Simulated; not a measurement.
# Ta_Si in SiC (P6_3mc), charge 0, part 2 of 2

How does the lattice of SiC (P6_3mc) respond to Ta_Si at charge 0, and which states lie at the filling edge? The model is a cell of 108 host atoms with 1 Si taken out and 1 Ta put in.

Plane-wave PAW DFT, r2SCAN; relaxation and single points of a defect supercell.

So far: The starting structure; Relaxation, r2SCAN.

## (2) Relaxation, r2SCAN (continued)

Level of this step: plane-wave PAW DFT, r2SCAN; relaxation of all atoms of a defect supercell; PAW set soft_1.

The steps of the relaxation:

```csv
step,energy less that of the first step (eV),largest force component (eV/Å)
1,0.0000,5.7905
2,-3.7530,1.2239
3,-4.5855,1.6752
4,-4.7766,0.3311
5,-4.7945,0.1412
6,-4.7966,0.1657
7,-4.7928,0.2526
8,-4.8014,0.0302
9,-4.8015,0.0154
```

Relaxation step 7 was tried and not accepted.

The atoms that moved most (Å, from the sites as typed, ahead of the random displacement, the mean shift of all atoms taken out):

```csv
atom,dx,dy,dz,length
C104,-0.032,0.014,-0.196,0.200
C107,0.111,0.044,0.072,0.140
C59,0.018,-0.117,0.071,0.138
C71,-0.111,0.067,0.043,0.136
Si62,-0.041,0.021,-0.056,0.073
Ta101,-0.002,0.003,-0.062,0.062
Si50,-0.020,-0.013,-0.043,0.049
Si99,0.022,0.006,0.041,0.047
```

The largest force component ends at 0.0154 eV/Å, within the tolerance of 0.02 eV/Å. The energy fell by 4.80 eV, counted from the randomly displaced start.

Neighbours of Ta101 at the end:

```csv
atom,distance (Å)
C104,2.028
C71,2.041
C107,2.045
C59,2.046
Si98,3.072
Si50,3.077
Si5,3.096
Si53,3.099
Si29,3.100
Si89,3.102
Si62,3.103
Si65,3.108
Si77,3.109
```

## (3) Levels and charges at this geometry

The relaxed structure is kept and the sampling changed to a 2×2×2 shifted mesh. This run also reports how far each state near the gap is spread, and the spin density at the nuclei.

The sampling is now a 2×2×2 shifted mesh.

q0_M1.point/input.yaml

```yaml
crystal:
  checkpoint: "../q0_M1.relax.run"
  host: checkpoint
basis:
  ecutwfc: 500
  xc_grid: 2
hamiltonian:
  xc: r2scan
  pseudopotentials: { kind: paw, paw: { folder: soft_1 } }
kpoints:
  mp_grid: { grid: [2, 2, 2], shift: [0.5, 0.5, 0.5] }
magnetization:
  spin_polarized: true
  initial_magnetization: 1
  spin_locking: { lock_magnetization: hard }
scf:
  occupations: { method: fermi_dirac, width: 0.01 }
  max_iter: 80
output:
  forces: true
  eigenvalues: true
  charged_corrections:
    epsilon: [7.09, 7.09, 7.35]
    static_epsilon: [10.43, 10.43, 10.95]
    defect_position: [0.666667, 0.666667, 0.499722]
  eigenstates: { localisation: true }
  populations: true
  efg: {}
checkpoint:
  read: "../q0_M1.relax.run"
  write: "../q0_M1.point.run"
  compress: false
  write_wavefunctions: false
  write_every: 100000
```

Run with:

```
> dft run input.yaml --threads 4 --pin off --max-ram 15073MiB --backend cpu --events-out ev --progress --plain --runs-dir out
```

Numbers of over 12 decimals in the logs are rounded to 6 here.

What it wrote:

```text
[...]
crystal.checkpoint: the structure is that of <dir>, a `relax` run, at its step 9: its result, under r2scan at a charge of 0 e; 108 atoms read, 0 with a starting moment; crystal.structure_sha256 for this input is
Ta: output.efg is read without spin–orbit coupling, which moves field gradients at and beside such atoms by some per cent and up to a factor of two; PAW files take it under magnetization.noncollinear and magnetization.spin_orbit
[...]
Crystal: 108 atoms, lattice volume = 1116.095 Å³
Basis set: ecut = 500 eV, 28399 PW (Γ), exchange–correlation on 144×144×240 points (8 copies of the dense FFT grid, shifted against one another)
Bands: 329, of which v1, the nominal top of the filled ones, is band 221 counted from 1 (220 counted from 0)
Symmetry: 1 space group operations
[...]
k-points: 4 of 8 (time reversal used)
[...]
Stability of the state it starts from, as read at its close in the collinear treatment: not read, because the mixer in use, unlike msr1, does not test its closes by its own steps (another_mixer); its run was given moments
Starting moments: Σ|m| = 1 μB on 108 of 108 sites; this step starts from the density that it was given
[...]
SCF iter  18: F=-57434.490279 eV  HF=-57434.490279 eV  |F-HF|=1.96e-10  |Δ(HF+E_count)|=   8.58e-9  Δρ=3.79e-7 (↑3.79e-7 ↓2.66e-7)  dr2=3.86e-9  dr2_τ=6.28e-11  dr2_m=2.35e-10  M=1.000 μB ∫|m|=1.118 μB  ethr=2.63e-12  ⟨swp⟩=4.8  Hψ=8065  notcnv=0
SCF 1 converged in 18 iterations: F = -57434.490279 eV  dr2 = 3.86e-9
[...]
this state was not tested for a lower state beside it, because the mixer in use, unlike msr1, does not test its closes by its own steps (another_mixer; see scf.mixing.algorithm and scf.lower_state_search)
SCF converged after 18 iterations
Magnetization: 1.0000 μB (221.0000 up, 220.0000 down)
Absolute magnetization: 1.1196 μB (∫|ρ↑−ρ↓|, with the PAW one-centre terms)
[...]
Per-site moments (μB) at R_I (Å): [(0.000264676, 0.776098), (0.00138835, 0.775399), (0.00191068, 0.776203), [... 105 left out ...]
Free energy (F): -57434.490279 eV
[...]
Internal energy: -57434.488467 eV  (E = F + TS)
E sigma→0 (E₀):  -57434.489373 eV
Entropy (-TS):   -0.001811 eV (-0.017 meV/atom)
Fermi energy:    12.009930 (↑ 12.009980, ↓ 10.793537) eV
[...]
--- Forces (eV/Å), atoms counted from 1 ---
  atom   1  Si     0.04908964    -0.02740788     0.00906167
  atom   2  Si    -0.04486413     0.03083502     0.04222652
  [... 2 atoms left out ...]
  atom   5  Si     0.02636390    -0.00433049    -0.04519253
  [... 23 atoms left out ...]
  atom  29  Si     0.06077118    -0.10790211     0.11255916
  [... 23 atoms left out ...]
  atom  53  Si    -0.00365111    -0.00725639     0.00252867
  [... 5 atoms left out ...]
  atom  59  C     -0.15880026     0.00727295    -0.26188728
  [... 5 atoms left out ...]
  atom  65  Si    -0.00130454    -0.08910049    -0.05633502
  [... 5 atoms left out ...]
  atom  71  C      0.17442270    -0.10176788     0.04849432
  [... 17 atoms left out ...]
  atom  89  Si     0.10845656     0.00129301     0.14801766
  [... 11 atoms left out ...]
  atom 101  Ta    -0.21687670     0.18208463     0.20894085
  [... 2 atoms left out ...]
  atom 104  C      0.28563960    -0.17646733     0.11182838
  [... 2 atoms left out ...]
  atom 107  C     -0.15234442     0.14881950    -0.14538913
  [... 1 atom left out ...]
  max |Σ_I F_I| component: 7.25e-2 eV/Å
--- PAW observables at the nuclei: V_zz in 10²¹ V/m², potentials from the cell's mean, atoms counted from 1 ---
  [... 8 lines on atoms farther from the defect left out ...]
  atom   5  Si V_zz =    -0.957930   η = 0.6507   by run symmetry: allowed
            electrostatic potential = -1361.690819 V   contact ρ = 12850.790937 e/Å³   contact ρ_s (e/Å³): all electrons +0.266390, valence +0.261887
  [... 46 lines on atoms farther from the defect left out ...]
  atom  29  Si V_zz =    -0.733460   η = 0.4046   by run symmetry: allowed
[...]
atom  53  Si V_zz =    -0.953378   η = 0.6526   by run symmetry: allowed
[...]
atom  59  C  V_zz =    -1.439914   η = 0.1823   by run symmetry: allowed
[...]
atom  65  Si V_zz =    -0.850663   η = 0.4666   by run symmetry: allowed
[...]
atom  71  C  V_zz =    -1.456436   η = 0.0761   by run symmetry: allowed
[...]
atom  89  Si V_zz =    -0.759244   η = 0.2931   by run symmetry: allowed
[...]
atom 101  Ta V_zz =   -10.583402   η = 0.5044   by run symmetry: allowed
[...]
atom 104  C  V_zz =    -1.812902   η = 0.0600   by run symmetry: allowed
[...]
atom 107  C  V_zz =    -1.449096   η = 0.2103   by run symmetry: allowed
[...]
--- Band table (eV; the first three rows and the last of 8) ---
[...]
[... further k-points left out ...]
--- Löwdin populations: 108 sites ---
  site symbol       q [e]    m [muB]
     0     Si      2.9322     0.0013
     1     Si      2.9371     0.0048
  [... 2 atoms left out ...]
     4     Si      2.9630     0.0220
  [... 23 atoms left out ...]
    28     Si      2.9542     0.0207
  [... 23 atoms left out ...]
    52     Si      2.9622     0.0215
  [... 5 atoms left out ...]
    58      C      4.9366    -0.0121
  [... 5 atoms left out ...]
    64     Si      2.9540     0.0164
  [... 5 atoms left out ...]
    70      C      4.9421    -0.0146
  [... 17 atoms left out ...]
    88     Si      2.9569     0.0241
  [... 11 atoms left out ...]
   100     Ta     11.9197     0.5748
  [... 2 atoms left out ...]
   103      C      4.9552    -0.0036
  [... 2 atoms left out ...]
   106      C      4.9370    -0.0120
  [... 1 atom left out ...]
  spilling = 0.010057 (of n_electrons = 441.000000)
```

The job ended after 12 min (4 threads of Arm Neoverse V1, shared host; peak memory 9.3 GiB; 47 min of CPU time).

Under r2SCAN at a 2×2×2 shifted mesh the largest force component on this structure is 0.29 eV/Å, so it isn't at rest in these settings.

States next to the filling edge at the first k-point, on the run's own zero (eigenstates.tsv). The participation number counts the atoms that a state is spread over, of 108; bands count from 0.

```csv
spin,band,energy (eV),occupation,participation,largest share on,share
down,214,8.879,1.00,63.9,C71,0.04
down,215,8.959,1.00,66.5,C104,0.04
down,216,9.083,1.00,78.8,C104,0.03
down,217,9.109,1.00,75.2,C106,0.03
down,218,9.164,1.00,72.8,C103,0.02
down,219,9.295,1.00,80.4,C58,0.02
down,220,12.217,0.00,47.7,Ta101,0.10
down,221,12.299,0.00,58.9,Ta101,0.09
down,222,12.446,0.00,18.2,Ta101,0.21
down,223,12.550,0.00,36.4,Ta101,0.13
down,224,12.789,0.00,70.4,Ta101,0.07
up,215,8.952,1.00,66.9,C8,0.03
up,216,9.073,1.00,78.8,C104,0.02
up,217,9.102,1.00,76.3,C106,0.03
up,218,9.159,1.00,72.3,C103,0.03
up,219,9.289,1.00,80.2,C58,0.02
up,220,11.977,0.96,6.4,Ta101,0.38
up,221,12.166,0.00,43.5,Ta101,0.11
up,222,12.270,0.00,10.5,Ta101,0.29
up,223,12.329,0.00,23.1,Ta101,0.18
up,224,12.702,0.00,42.9,Ta101,0.12
up,225,12.731,0.00,42.2,Ta101,0.12
```

Under r2SCAN at the first k-point of a 2×2×2 shifted mesh, the highest filled state is spin up, spread over 6 of 108 atoms, and the lowest empty one, 0.19 eV above it, is spin up, spread over 43 of 108 atoms.

Löwdin populations of the atoms near the centre, and their excess over far atoms of the same element, which can also hold differences between inequivalent host sites (the log counts sites from 0):

```csv
atom,distance from the centre (Å),electrons,excess
Ta101,0.06,11.920,-
C107,2.02,4.937,-0.041
C71,2.02,4.942,-0.036
C59,2.02,4.937,-0.042
C104,2.09,4.955,-0.023
Si5,3.09,2.963,0.022
Si29,3.10,2.954,0.013
Si53,3.10,2.962,0.021
```

The largest moments in the atoms' spheres: Ta101 0.21, C71 -0.01, Si89 0.01, Si99 0.01, Si77 0.01, C59 -0.01 μB.

Isotropic hyperfine couplings from the contact spin densities (Fermi contact term with core polarisation, no dipolar part), the largest:

```csv
atom,isotope,distance from the centre (Å),contact spin density (e/Å³),A (MHz)
Ta101,181Ta,0.06,-1.68,-135.1
Si99,29Si,3.13,0.318,-41.9
Si89,29Si,3.10,0.276,-36.3
Si5,29Si,3.09,0.266,-35.1
Si53,29Si,3.10,0.255,-33.6
Si77,29Si,3.11,0.236,-31.0
Si51,29Si,3.13,0.210,-27.6
Si29,29Si,3.10,0.190,-25.0
C47,13C,4.74,0.118,19.6
Si65,29Si,3.11,0.141,-18.6
```

From the caveats of place-levels on the r2SCAN run of this state at a 2×2×2 shifted mesh, each cut to its opening words:

- charge 0 (1 μB): flagged: stability check not made

## (4) Results

| Property | Result |
| --- | --- |
| charge | 0 |
| total moment | 1.00 μB, locked in the input |
| energy gained in the first finished relaxation of this state as set up | 4.80 eV, from the randomly displaced start |
| largest displacement from the ideal sites | 0.20 Å |
| neighbours of Ta101 | C 2.03, C 2.04, C 2.05, C 2.05, Si 3.07, Si 3.08, Si 3.10, Si 3.10, Si 3.10, Si 3.10, Si 3.10, Si 3.11, Si 3.11 Å |
| move of Ta101 off its site | 0.06 Å |
| highest filled state at the first k-point | spin up, spread over 6 of 108 atoms |
| lowest empty state at the first k-point | 0.19 eV above it, spin up, spread over 43 of 108 atoms |

At charge 0 the cell relaxes by 4.80 eV from its start (a figure that depends in part on that start) in its first finished relaxation; after the last one (r2SCAN) atoms stand up to 0.20 Å from the ideal sites; at the first k-point the highest filled state is spread over 6 of 108 atoms and the lowest empty one lies 0.19 eV above it. place-levels (r2SCAN) holds charge 0 at 1 μB, and puts (+1/0) at 2.16 eV and (0/−1) at 2.39 eV (with band filling) above the valence top, with a gap of 2.37 eV. The energy fell by 4.802 eV from the randomly displaced start; against the sites as typed, C104 ends farthest off, by 0.20 Å, once the mean shift is taken out. Limits: r2SCAN makes the gap too small and tends to spread out bound carriers; spin–orbit coupling, which can matter with heavy atoms, is left out; force components of up to 0.29 eV/Å remain in a run at the final settings.

[Logs are printed without paths, hosts, clocks, repeated set-up lines and the standing remarks that a program may print on its own settings, such as how far it seeks lower states.]

[Hosts, paths, dates, database ids (printed as entryN), source tags and the programs' standing remarks are cut or masked in the printed files.]

[A defect's name tells the site on which it was built; relaxed atoms can leave that site.]

[For some hosts the program warned that the k-mesh of the response run may be too coarse for force constants and the static dielectric constant; such warnings are not shown here.]
